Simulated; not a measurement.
# Na_Si (−1) in a 72-atom cell of SiO2 (P3_121), part 2 of 2

One charge state (−1) of a substitutional impurity in SiO2 (P3_121), run in a cell of 72 host atoms with 1 Si taken out and 1 Na put in.

Plane-wave PAW DFT, r2SCAN; relaxation and single points of a defect supercell at fixed charge in a uniform background.

So far: The starting structure; Relaxation, r2SCAN.

## 3. Single point on the relaxed structure

Level of this step: plane-wave PAW DFT, r2SCAN; single point of a charged defect supercell on the structure relaxed with r2SCAN; PAW set soft_1.

The relaxed structure is kept and the sampling changed to a 2×2×2 shifted mesh. This run also reports how far each state near the gap is spread, and the spin density at the nuclei.

The sampling is now a 2×2×2 shifted mesh.

The input, qm1_M2.point/input.yaml:

```yaml
crystal:
  checkpoint: "../qm1_M2.relax.run"
  host: checkpoint
total_charge: -1
basis:
  ecutwfc: 500
  xc_grid: 2
hamiltonian:
  xc: r2scan
  pseudopotentials: { kind: paw, paw: { folder: soft_1 } }
kpoints:
  mp_grid: { grid: [2, 2, 2], shift: [0.5, 0.5, 0.5] }
magnetization:
  spin_polarized: true
  initial_magnetization: 2
  spin_locking: { lock_magnetization: hard }
scf:
  occupations: { method: fermi_dirac, width: 0.01 }
  max_iter: 100
output:
  forces: true
  eigenvalues: true
  charged_corrections:
    epsilon: [2.49, 2.49, 2.52]
    static_epsilon: [4.64, 4.64, 4.86]
    defect_position: [0.265514, 0.265514, 0.5]
  eigenstates: { localisation: true }
  populations: true
  efg: {}
  band_densities: [{ bands: [v1, v1] }, { bands: [c1, c1] }]
  write_density: true
  write_potential: true
  volumetric_format: npy
  elf: true
checkpoint:
  read: "../qm1_M2.relax.run"
  write: "../qm1_M2.point.run"
  compress: false
  write_wavefunctions: false
  write_every: 100000
```

Command:

```
$ dft run input.yaml --threads 4 --pin off --max-ram 15073MiB --backend cpu --events-out ev --progress --plain --runs-dir out
```

Numbers of over 12 decimals in the logs are rounded to 6 here.

Log:

```text
[...]
crystal.checkpoint: the structure is that of <dir>, a `relax` run, at its step 13: its result, under r2scan at a charge of -1 e; 72 atoms read, 0 with a starting moment; crystal.structure_sha256 for this input is
[...]
Crystal: 72 atoms, lattice volume = 908.797 Å³
Basis set: ecut = 500 eV, 23025 PW (Γ), exchange–correlation on 144×144×160 points (8 copies of the dense FFT grid, shifted against one another)
Bands: 268, of which v1, the nominal top of the filled ones, is band 195 counted from 1 (194 counted from 0)
Symmetry: 1 space group operations
[...]
k-points: 4 of 8 (time reversal used)
[...]
Stability of the state it starts from, as read at its close in the collinear treatment: not read, because the mixer in use, unlike msr1, does not test its closes by its own steps (another_mixer); its run was given moments
Starting moments: Σ|m| = 2 μB on 72 of 72 sites; this step starts from the density that it was given
[...]
SCF iter  17: F=-43556.065848 eV  HF=-43556.065848 eV  |F-HF|=5.06e-9  |Δ(HF+E_count)|=  7.28e-11  Δρ=6.95e-7 (↑1.14e-7 ↓6.95e-7)  dr2=7.30e-9  dr2_τ=1.06e-10  dr2_m=9.47e-10  M=2.000 μB ∫|m|=2.230 μB  ethr=8.81e-12  ⟨swp⟩=7.0  Hψ=9908  notcnv=0
SCF 1 converged in 17 iterations: F = -43556.065848 eV  dr2 = 7.30e-9
[...]
this state was not tested for a lower state beside it, because the mixer in use, unlike msr1, does not test its closes by its own steps (another_mixer; see scf.mixing.algorithm and scf.lower_state_search)
SCF converged after 17 iterations
Magnetization: 2.0000 μB (196.0000 up, 194.0000 down)
Absolute magnetization: 2.2308 μB (∫|ρ↑−ρ↓|, with the PAW one-centre terms)
[...]
Per-site moments (μB) at R_I (Å): [(-1.3225336355990408e-5, 0.665373), (-0.00153364, 0.654600), (-7.679963858445094e-5, 0.664273), [... 69 left out ...]
Free energy (F): -43556.065848 eV
[...]
Internal energy: -43556.059002 eV  (E = F + TS)
E sigma→0 (E₀):  -43556.062425 eV
Entropy (-TS):   -0.006845 eV (-0.095 meV/atom)
Fermi energy:    3.355914 (↑ 5.685500, ↓ 3.355914) eV
[...]
--- Forces (eV/Å), atoms counted from 1 ---
  atom   1  Si    -0.00158780     0.00103916     0.00278893
  atom   2  Si    -0.00586219    -0.00254534     0.00840078
  [... 1 atom left out ...]
  atom   4  O      0.00088106    -0.00640833     0.00670575
  [... 4 atoms left out ...]
  atom   9  O      0.02032269    -0.01689113     0.00630464
  atom  10  Na    -0.00265481     0.01289635     0.00241751
  [... 1 atom left out ...]
  atom  12  Si     0.00145734    -0.01422954     0.00044916
  [... 1 atom left out ...]
  atom  14  O     -0.02770568     0.01120018    -0.00321375
  [... 1 atom left out ...]
  atom  16  O     -0.01246523    -0.00462942    -0.00375600
  [... 15 atoms left out ...]
  atom  32  O      0.00425562     0.00558129     0.00594828
  [... 5 atoms left out ...]
  atom  38  Si    -0.02202992     0.02557421     0.00446383
  [... 6 atoms left out ...]
  atom  45  O      0.00331946    -0.00427950    -0.00500884
  [... 27 atoms left out ...]
  max |Σ_I F_I| component: 9.77e-4 eV/Å
--- PAW observables at the nuclei: V_zz in 10²¹ V/m², potentials from the cell's mean, atoms counted from 1 ---
  [... 2 lines on atoms farther from the defect left out ...]
  atom   2  Si V_zz =    -3.491857   η = 0.1765   by run symmetry: allowed
            electrostatic potential = -1354.728640 V   contact ρ = 12846.146537 e/Å³   contact ρ_s (e/Å³): all electrons -0.188543, valence -0.182692
  [... 2 lines on atoms farther from the defect left out ...]
  atom   4  O  V_zz =    +9.699964   η = 0.9196   by run symmetry: allowed
[...]
atom   9  O  V_zz =   +11.568231   η = 0.7494   by run symmetry: allowed
[...]
atom  10  Na V_zz =    +1.376452   η = 0.4067   by run symmetry: allowed
[...]
atom  12  Si V_zz =    -3.500045   η = 0.1722   by run symmetry: allowed
[...]
atom  14  O  V_zz =   +11.522806   η = 0.7511   by run symmetry: allowed
[...]
atom  16  O  V_zz =    +9.692295   η = 0.9183   by run symmetry: allowed
[...]
atom  32  O  V_zz =    +8.833095   η = 0.1474   by run symmetry: allowed
[...]
atom  38  Si V_zz =    -2.924672   η = 0.2950   by run symmetry: allowed
[...]
atom  45  O  V_zz =    +8.827341   η = 0.1488   by run symmetry: allowed
[...]
F Makov-Payne    = n/a  (the rows are of the electrons' constant alone; dft place-levels tells what screens the charge)
[...]
--- Band table (eV; the first three rows and the last of 8) ---
[...]
[... further k-points left out ...]
--- Löwdin populations: 72 sites ---
  site symbol       q [e]    m [muB]
     0     Si      2.2036    -0.0004
     1     Si      2.2562    -0.0144
  [... 1 atom left out ...]
     3      O      6.7298     0.4256
  [... 4 atoms left out ...]
     8      O      6.6955     0.4997
     9     Na      8.2098    -0.0061
  [... 1 atom left out ...]
    11     Si      2.2563    -0.0144
  [... 1 atom left out ...]
    13      O      6.6961     0.4982
  [... 1 atom left out ...]
    15      O      6.7299     0.4252
  [... 15 atoms left out ...]
    31      O      6.7917     0.0089
  [... 5 atoms left out ...]
    37     Si      2.2527    -0.0188
  [... 6 atoms left out ...]
    44      O      6.7916     0.0089
  [... 27 atoms left out ...]
  spilling = 0.013202 (of n_electrons = 390.000000)
--- Band densities, each state counted as filled ---
  window                                       electrons  max residual (eV)  cut levels
  bands: [v1, v1]                    1.000000 + 1.000000             2.2e-8           0
  bands: [c1, c1]                    1.000000 + 1.000000             9.2e-5           0
```

Wall time 6.7 min (4 threads of Arm Neoverse V2, shared host); peak memory 6.3 GiB.

The column dr2 measures how far the density is from self-consistency, as an energy; F and HF (Harris–Foulkes) agree once it is small.

Under r2SCAN at a 2×2×2 shifted mesh the largest force component on this structure is 0.03 eV/Å.

From eigenstates.tsv, first k-point; energies on the run's zero. The participation number counts the atoms that a state is spread over, of 72; bands count from 0.

| spin | band | energy (eV) | occupation | participation | largest share on | share |
| --- | --- | --- | --- | --- | --- | --- |
| down | 188 | 2.326 | 1.00 | 6.7 | O9 | 0.26 |
| down | 189 | 2.496 | 1.00 | 3.8 | O14 | 0.37 |
| down | 190 | 2.663 | 1.00 | 3.4 | O16 | 0.48 |
| down | 191 | 2.665 | 1.00 | 4.9 | O4 | 0.40 |
| down | 192 | 3.109 | 1.00 | 3.5 | O16 | 0.38 |
| down | 193 | 3.336 | 0.88 | 4.5 | O14 | 0.33 |
| down | 194 | 3.377 | 0.10 | 3.5 | O9 | 0.38 |
| down | 195 | 3.519 | 0.00 | 4.0 | O16 | 0.35 |
| down | 196 | 9.373 | 0.00 | 64.7 | O61 | 0.03 |
| down | 197 | 10.060 | 0.00 | 54.7 | O49 | 0.03 |
| down | 198 | 10.135 | 0.00 | 49.8 | O5 | 0.04 |
| up | 190 | 1.890 | 1.00 | 13.8 | O16 | 0.17 |
| up | 191 | 2.020 | 1.00 | 5.8 | O4 | 0.29 |
| up | 192 | 2.099 | 1.00 | 7.8 | O14 | 0.24 |
| up | 193 | 2.233 | 1.00 | 4.4 | O14 | 0.34 |
| up | 194 | 2.425 | 1.00 | 5.8 | O4 | 0.28 |
| up | 195 | 2.439 | 1.00 | 3.9 | O16 | 0.35 |
| up | 196 | 9.357 | 0.00 | 65.2 | O61 | 0.02 |
| up | 197 | 10.043 | 0.00 | 54.8 | O49 | 0.03 |
| up | 198 | 10.113 | 0.00 | 50.4 | O5 | 0.04 |
| up | 199 | 10.266 | 0.00 | 63.8 | O67 | 0.03 |
| up | 200 | 10.742 | 0.00 | 52.6 | O15 | 0.03 |

Löwdin populations of the atoms near the centre, and their excess over far atoms of the same element, which can also hold differences between inequivalent host sites (the log counts sites from 0):

| atom | distance from the centre (Å) | electrons | excess |
| --- | --- | --- | --- |
| Na10 | 0.31 | 8.210 | - |
| O4 | 1.92 | 6.730 | -0.065 |
| O16 | 1.92 | 6.730 | -0.064 |
| O9 | 2.29 | 6.696 | -0.099 |
| O14 | 2.30 | 6.696 | -0.098 |
| Si12 | 3.07 | 2.256 | 0.050 |
| Si2 | 3.07 | 2.256 | 0.050 |
| O32 | 3.31 | 6.792 | -0.003 |

The largest moments in the atoms' spheres: O9 0.34, O14 0.34, O4 0.30, O16 0.30, O40 0.03, O34 0.03 μB.

Contact couplings A = (2/3) μ0 ge μB gN μN ρs / (2S h), for each element's most abundant magnetic isotope:

| atom | isotope | distance from the centre (Å) | contact spin density (e/Å³) | A (MHz) |
| --- | --- | --- | --- | --- |
| O9 | 17O | 2.29 | 0.373 | -16.8 |
| O14 | 17O | 2.30 | 0.370 | -16.6 |
| O16 | 17O | 1.92 | 0.363 | -16.3 |
| O4 | 17O | 1.92 | 0.362 | -16.3 |
| Si38 | 29Si | 3.31 | -0.220 | 14.5 |
| Si30 | 29Si | 3.33 | -0.219 | 14.5 |
| Si2 | 29Si | 3.07 | -0.189 | 12.4 |
| Si12 | 29Si | 3.07 | -0.188 | 12.4 |
| Na10 | 23Na | 0.31 | -0.110 | -9.6 |
| O42 | 17O | 4.30 | 0.0300 | -1.3 |

Spin density in the ac plane at fractional y = 0.266, through the centre, with atoms of Si and Na and O within 0.45 Å of it.

Values in units of 1e-2 e/Å³, 13 rows by 16 columns, each cell a mean:
```
 0.0  0.0  0.2  0.0  0.0  0.0  0.0  0.0  0.0  0.0  0.0  0.0  0.0  0.0  0.0  0.0
 0.0  0.0  0.1  0.1  0.0  0.0  0.0  0.0  0.0  0.0  0.0  0.0  0.0  0.0  0.0  0.0
 0.0  0.0  0.0  0.0  0.0  0.0  0.0  0.0  0.0  0.0  0.0  0.0  0.0  0.0  0.0  0.0
 0.0  0.0  0.0  0.2  0.4  0.1  0.0  0.0  0.0  0.0  0.0  0.0  0.0  0.0  0.0  0.0
 0.0  0.0 -0.1  0.0  0.3  0.1  0.0  0.0  0.0  0.0  0.0  0.0  0.0  0.0  0.0  0.0
 0.0  0.0 -0.1 -0.1 -0.1  0.0  0.0  0.2  0.2  0.0  0.0  0.0  0.0  0.0  0.0  0.0
 0.1  0.0 -0.1  0.0 -0.2 -0.1  0.0  3.7  5.4  0.7 -0.1  0.1  0.0  0.0  0.1  0.7
 0.0 -0.3 -0.3 -0.1 -0.1 -0.1 -0.1  1.7  4.8  0.3  0.2  0.2  0.0  0.0  0.3  0.6
-0.1  0.0  4.2  4.9  0.5 -0.1  0.1  0.1 -0.3 -0.2  0.0  0.1  0.1  0.0  0.0  0.0
 0.1 -0.1  1.1  1.3  0.2  0.0 -0.1 -0.1 -0.1  0.0  0.0  0.0  0.0  0.0  0.0  0.0
 0.1  0.0 -0.1  0.0  0.0  0.0  0.0  0.0  0.1  0.4  0.1  0.0  0.0  0.0  0.0  0.0
 0.0  0.0  0.0  0.0  0.0  0.0  0.0  0.0  0.0  0.1  0.0  0.0  0.0  0.0  0.0  0.0
 0.0  0.0  0.0  0.0  0.0  0.0  0.0  0.0  0.0  0.0  0.0  0.0  0.0  0.0  0.0  0.0
```
Columns run along a (9.8 Å), rows up along c (10.8 Å). Atoms in or near the plane, at fractional coordinates: Si at (0.27, 0.00), Si at (0.00, 0.33), Na at (0.30, 0.50), Si at (0.01, 0.83), O at (0.14, 0.89), O at (0.44, 0.94), Si at (0.77, 0.99), Si at (0.53, 0.33), O at (0.94, 0.44), Si at (0.78, 0.50), Si at (0.50, 0.83), O at (0.93, 0.93).

ELF of down spins in the ac plane at fractional y = 0.266, through the centre, with atoms of Si and Na and O within 0.45 Å of it. It is the smooth field of the valence electrons, not physical close to the nuclei.

Ten even steps from '_' (0.01) to '@' (0.84), each cell a mean:
```
++..::**%%%%++::::##@@@@@@@@++....==****==::::##@@@@@@@@
**::++%%@@@@@@++::%%@@%%%%@@**::++%%@@@@%%==--%%@@####@@
++::##@@%%@@@@++..==%%@@@@@@==::##@@@@@@@@==..**%%@@@@@@
::::++@@@@@@%%==__..==****==....++%%@@@@%%--__::++####++
::::::--++++==..______....::----::--==++==..____........
****++::________________::**%%%%**--________________..==
##%%**::______..________--##@@@@%%++..______________::++
****==..__..====--..____--##@@@@##==________..______..==
----..____--++++==..____..==****==..______..::::______..
__________......____________....________..::--::..______
..__________::==++--__________________..::..::....::----
##--______..++**++**....++++::..____......::::::**%%@@@@
@@==____..__--****++..==@@%%++::....--++==::::++@@@@##@@
%%==..==**==....::....##@@@@%%++::--**%%@@**::++@@%%**%%
##::==%%@@@@%%--____::**%%@@@@++--**%%@@@@%%::::**%%@@@@
::..==%%%%%%%%**::____::++++==::::**%%@@@@##::__::++**++
----::========--..______......::::::==****==..____....::
%%%%++::......__________..--**%%%%++..______________::**
@@@@##--________________..++%%@@@@##--______________==##
%%%%**::______::::..____..**@@@@@@##::____....______--##
++++--______::--====..____--##%%##--____..::--::____..--
__________..::==++==::______..::..______::--==--..______
__________....::--::....::..__________....::::....::::..
--____..::::..::::--**##%%**::______......::..::**##%%##
```
Columns run along a (9.8 Å), rows up along c (10.8 Å). Atoms in or near the plane, at fractional coordinates: Si at (0.27, 0.00), Si at (0.00, 0.33), Na at (0.30, 0.50), Si at (0.01, 0.83), O at (0.14, 0.89), O at (0.44, 0.94), Si at (0.77, 0.99), Si at (0.53, 0.33), O at (0.94, 0.44), Si at (0.78, 0.50), Si at (0.50, 0.83), O at (0.93, 0.93).

Electrostatic potential energy in the ac plane at fractional y = 0.266, through the centre, with atoms of Si and Na and O within 0.45 Å of it. With pseudopotentials it is smooth inside the atoms' cores, unlike the true potential.

Ten even steps from '0' (-33 eV) to '9' (10 eV), each cell a mean:
```
9999741111412799998403213126
7886224346300477875442252003
2254015888743212552377886223
2115568999974010266799999850
2116899999984010379999999850
2358999999987534689999999875
7789999999999866899999999998
9999999999999988999999999999
9999999999999999999999999999
9999999999999999999987788999
9999997446899999998741136899
9999984002899999998612404678
8999985103899889998611203102
6889998778998567888653244000
3368889999998532366458888533
0027789999997312037689999861
0027899999997301037999999861
3468999999998632478999999986
7789999999999875689999999998
9999999999999987799999999999
9999999999999999999999999999
9999987678899999999887789999
9999862114799999998631257999
9999840430689999998403216899
```
Columns run along a (9.8 Å; values clipped at the 3rd and 97th percentile), rows up along c (10.8 Å). Atoms in or near the plane, at fractional coordinates: Si at (0.27, 0.00), Si at (0.00, 0.33), Na at (0.30, 0.50), Si at (0.01, 0.83), O at (0.14, 0.89), O at (0.44, 0.94), Si at (0.77, 0.99), Si at (0.53, 0.33), O at (0.94, 0.44), Si at (0.78, 0.50), Si at (0.50, 0.83), O at (0.93, 0.93).

## 4. Summary of results

| Item | Value |
| --- | --- |
| charge | −1 |
| total moment | 2.00 μB, locked in the input |
| energy gained in the first finished relaxation of this state as set up | 10.80 eV, from the randomly displaced start |
| largest displacement from the ideal sites | 0.75 Å |
| neighbours of Na10 | O 2.09, O 2.09, O 2.11, O 2.11, Si 3.22, Si 3.23, Si 3.24, Si 3.24 Å |
| move of Na10 off its site | 0.31 Å |
| states at the filling edge | filled in part |
| largest moment in an atom's sphere | 0.34 μB on O9; 1 other comes within a tenth of that |

In words: At charge −1 the cell relaxes by 10.80 eV from its start (a figure that depends in part on that start) in its first finished relaxation; after the last one (r2SCAN) atoms stand up to 0.75 Å from the ideal sites. The energy fell by 10.802 eV from the randomly displaced start; against the sites as typed, O9 ends farthest off, by 0.75 Å, once the mean shift is taken out. Atoms in the farther half of the cell moved by 0.11 Å (median): the host may distort by itself, the coarse k-points may move its atoms, or the cell is too small for the defect's strain, so these moves and energies may not be those of an isolated defect. Under r2SCAN at a 2×2×2 shifted mesh, some levels at the filling edge are filled in part, under a smearing of 0.01 eV. Keep in mind: r2SCAN makes the gap too small and tends to spread out bound carriers.

[Logs are printed without paths, hosts, clocks, repeated set-up lines and the standing remarks that a program may print on its own settings, such as how far it seeks lower states.]

[Hosts, paths, dates, database ids (printed as entryN), source tags and the programs' standing remarks are cut or masked in the printed files.]

[A defect's name tells the site on which it was built; relaxed atoms can leave that site.]

[For some hosts the program warned that the k-mesh of the response run may be too coarse for force constants and the static dielectric constant; such warnings are not shown here.]
